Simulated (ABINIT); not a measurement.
# FeS2 (Marcasite): one start, several treatments of the self-energy, part 2 of 2

How much does the gap of FeS2 (Marcasite) depend on the approximation to the self-energy?

ABINIT 10.8.3; PBE and many-body steps on it, plane waves. Known limits of the many-body steps: not at the basis limit; no spin polarisation; d states lean on the start; coarse k mesh.

So far. Step 5 (G0W0, Engel-Farid plasmon pole): Against G0W0 in ABINIT (4×2×4 mesh, 102 bands, screening to 114.3 eV, Godby-Needs plasmon pole), the gap moves by −0.180 eV. Step 6 (G0W0, von der Linden-Horsch plasmon pole): Against G0W0 in ABINIT (4×2×4 mesh, 102 bands, screening to 114.3 eV, Godby-Needs plasmon pole), the gap moves by −0.266 eV.

The database entry behind the starting cell differs from later determinations by our own check (an axis about 0.6 % short against later determinations), so it need not match the best structure at ambient conditions.

## (7) One-shot COHSEX

This step: one-shot COHSEX on PBE, plane waves, norm-conserving pseudopotentials.

run.abi reads:

```
acell 3*1.0 Angstrom
rprim 
  4.440000000000 0.000000000000 0.000000000000
  0.000000000000 5.390000000000 0.000000000000
  0.000000000000 0.000000000000 3.370000000000
ntypat 2
znucl 26 16
natom 6
typat 1 1 2 2 2 2
xred 
  0.000000000000 0.000000000000 0.000000000000
  0.500000000000 0.500000000000 0.500000000000
  0.203000000000 0.375000000000 0.000000000000
  0.297000000000 0.875000000000 0.500000000000
  0.797000000000 0.625000000000 0.000000000000
  0.703000000000 0.125000000000 0.500000000000
pp_dirpath "pseudos"
pseudos "Fe.upf, S.upf"
ecut 41
ngkpt 4 2 4
nshiftk 1
shiftk 0 0 0
kptopt 1
chksymbreak 0
istwfk *1
occopt 1
irdwfk 1
optdriver 4
nband 102
gwcalctyp 7
ecutsigx 41
symsigma 1
nkptgw 3
kptgw 
  0.2500000000 0.0000000000 0.2500000000
  0.0000000000 0.5000000000 0.5000000000
  0.0000000000 0.0000000000 0.0000000000
bdgw 
  27 30
  27 30
  27 30
ecuteps 4.2
irdscr 1
indata_prefix "in"
outdata_prefix "out"
tmpdata_prefix "tmp"
```

On the command line:

```bash
> OMP_NUM_THREADS=1 mpirun -n 8 abinit run.abi > log
```

Numbers of over 12 decimals in the logs are rounded to 6 here.

Log:

```text
.Version 10.8.3 of ABINIT. v10.8.2 released Aug 2026.

 Symmetries : space group Pn n m (# 58); Bravais oP (primitive ortho.)
[... echo of the input left out ...]
== DATASET  1 ==================================================================
-   mpi_nproc: 8, omp_nthreads: 1 (-1 if OMP is not activated)

--- !DatasetInfo
iteration_state: {dtset: 1, }
dimensions: {natom: 6, nkpt: 18, mband: 102, nsppol: 1, nspinor: 1, nspden: 1, mpw: 6852, }
cutoff_energies: {ecut:  41.0, pawecutdg:  -1.0, }
[...]
Band     E0 <VxcDFT>   SigX SigC(E0)      Z dSigC/dE  Sig(E)    E-E0       E
[...]
29  10.585 -13.297  -9.661  -5.258   1.000   0.000 -14.919  -1.622   8.963
       30  10.849 -26.694 -22.250  -4.655   1.000   0.000 -26.905  -0.211  10.638

== END DATASET(S) ==============================================================
================================================================================

 -outvars: echo values of variables after computation  --------
           etotal      0.0000000000E+00
            nband         102
             nkpt          18
          spgroup          58
 [... the other variables as echoed above ...]

 Calculation completed.
```

Wall time 5.5 s (8 MPI ranks of Intel Xeon Platinum 8488C (Sapphire Rapids), shared host); peak memory 2.1 GiB; 42 s of CPU time.

Numbers from this step:

| Item | Value |
| --- | --- |
| quasiparticle gap on the points computed | 0.4350 eV |
| starting gap on the mesh | 0.8286 eV |
| k of the valence top | 0.25, 0, 0.25 |
| k of the conduction bottom | 0, 0, 0 |
| least direct quasiparticle gap on the computed points | 0.8780 eV |

Against G0W0 in ABINIT (4×2×4 mesh, 102 bands, screening to 114.3 eV, Godby-Needs plasmon pole), the gap moves by −0.137 eV.

## (8) One-shot Hartree-Fock

This step: one-shot Hartree-Fock on PBE, plane waves, norm-conserving pseudopotentials.

Edit run.abi of step 7 so:

```diff
@@ -28,4 +28,4 @@
 optdriver 4
-nband 102
-gwcalctyp 7
+nband 32
+gwcalctyp 5
 ecutsigx 41
@@ -41,4 +41,4 @@
   27 30
-ecuteps 4.2
-irdscr 1
+ixc_sigma 40
+fftgw 31
 indata_prefix "in"
```

Log:

```text
.Version 10.8.3 of ABINIT. v10.8.2 released Aug 2026.

 Symmetries : space group Pn n m (# 58); Bravais oP (primitive ortho.)
[... echo of the input left out ...]
== DATASET  1 ==================================================================
-   mpi_nproc: 8, omp_nthreads: 1 (-1 if OMP is not activated)

--- !DatasetInfo
iteration_state: {dtset: 1, }
dimensions: {natom: 6, nkpt: 18, mband: 32, nsppol: 1, nspinor: 1, nspden: 1, mpw: 6852, }
cutoff_energies: {ecut:  41.0, pawecutdg:  -1.0, }
[...]
Band     E0 <VxcDFT>   SigX SigC(E0)      Z dSigC/dE  Sig(E)    E-E0       E
[...]
29  10.585 -13.297  -9.661   0.000   1.000   0.000  -9.661   3.637  14.222
       30  10.849 -26.694 -22.250   0.000   1.000   0.000 -22.250   4.444  15.293

== END DATASET(S) ==============================================================
================================================================================

 -outvars: echo values of variables after computation  --------
           etotal      0.0000000000E+00
            nband          32
             nkpt          18
          spgroup          58
 [... the other variables as echoed above ...]

 Calculation completed.
```

Elapsed: 4.6 s, on 8 MPI ranks; peak memory 1.9 GiB.

This step gave:

| Quantity | Value |
| --- | --- |
| quasiparticle gap on the points computed | 7.441 eV |
| starting gap on the mesh | 0.8286 eV |
| k of the valence top | 0, 0, 0 |
| k of the conduction bottom | 0, 0, 0 |
| least direct quasiparticle gap on the computed points | 7.441 eV |

Against G0W0 in ABINIT (4×2×4 mesh, 102 bands, screening to 114.3 eV, Godby-Needs plasmon pole), the gap moves by +6.869 eV.

## (9) The runs together

Times are wall times on 8 MPI ranks of Intel Xeon Platinum 8488C (Sapphire Rapids), shared host, good to a factor of about two. A run's time includes the screening step that it read.

| run | mesh | bands | screening cutoff (eV) | DFT gap (eV) | gap on the mesh (eV) | direct (eV) | ε∞ used | time |
| --- | --- | --- | --- | --- | --- | --- | --- | --- |
| G0W0, Godby-Needs plasmon pole | 4×2×4 | 102 | 114.3 | 0.829 | 0.572 | 0.981 | 19.40 | 2.4 min |
| G0W0, Engel-Farid plasmon pole | 4×2×4 | 102 | 114.3 | 0.829 | 0.392 | 0.801 | 19.40 | 2.4 min |
| G0W0, von der Linden-Horsch plasmon pole | 4×2×4 | 102 | 114.3 | 0.829 | 0.306 | 0.727 | 19.40 | 2.4 min |
| one-shot COHSEX | 4×2×4 | 102 | 114.3 | 0.829 | 0.435 | 0.878 | 19.40 | 2.3 min |
| one-shot Hartree-Fock | 4×2×4 | - | - | 0.829 | 7.441 | 7.441 | - | 4.6 s |

## (10) Results

```
G0W0, Godby-Needs plasmon pole           : 0.572 eV
G0W0, Engel-Farid plasmon pole           : 0.392 eV
G0W0, von der Linden-Horsch plasmon pole : 0.306 eV
one-shot COHSEX                          : 0.435 eV
one-shot Hartree-Fock                    : 7.441 eV
known limits                             : not at the basis limit; no spin polarisation; d states lean on the start; coarse k mesh
```

In words: G0W0, Engel-Farid plasmon pole: −0.180 eV against G0W0, Godby-Needs plasmon pole. G0W0, von der Linden-Horsch plasmon pole: −0.266 eV against G0W0, Godby-Needs plasmon pole. One-shot COHSEX: −0.137 eV against G0W0, Godby-Needs plasmon pole. One-shot Hartree-Fock: +6.869 eV against G0W0, Godby-Needs plasmon pole. Bare exchange alone opens the gap to 7.44 eV; against G0W0, correlation takes back 6.87 eV. Bands and cutoff are finite, so the gap is not at the basis limit. The miss can reach some tenths of an eV and take either sign; the mesh is an error of its own. In the G0W0 runs levels were corrected at 3 k points alone, so a gap called «on the mesh» is the least over those, and an edge elsewhere would be missed. The 4×2×4 mesh is coarse for this cell, which bears on the long-range parts of exchange and screening. The runs have no spin polarisation. For a closed low-spin shell that is the natural state; where a d or f shell is open it is a constraint, and the gap is then not the crystal's own. With d states at the gap, one-shot GW leans hard on its start.

[Paths, hosts, dates, memory and timing lines, banners, echoed tables and standing remarks are left out of the program output.]

[Logs are printed without paths, hosts, clocks, repeated set-up lines and the standing remarks that a program may print on its own settings, such as how far it seeks lower states.]

[Runs of the session that timed out or met a known fault of the program may be left out.]

[Hosts, paths, dates, database ids (printed as entryN), source tags and the programs' standing remarks are cut or masked in the printed files.]

[G0W0 gaps are taken among the corrected bands and points alone; a level outside them can change the order at an edge.]

[Where the unnamed code stands beside ABINIT at settings called matched, ABINIT's density can come from a denser mesh and the files from another edition; pairs whose starting gaps differed by over 0.03 eV were left out, so agreement reads better than it is.]
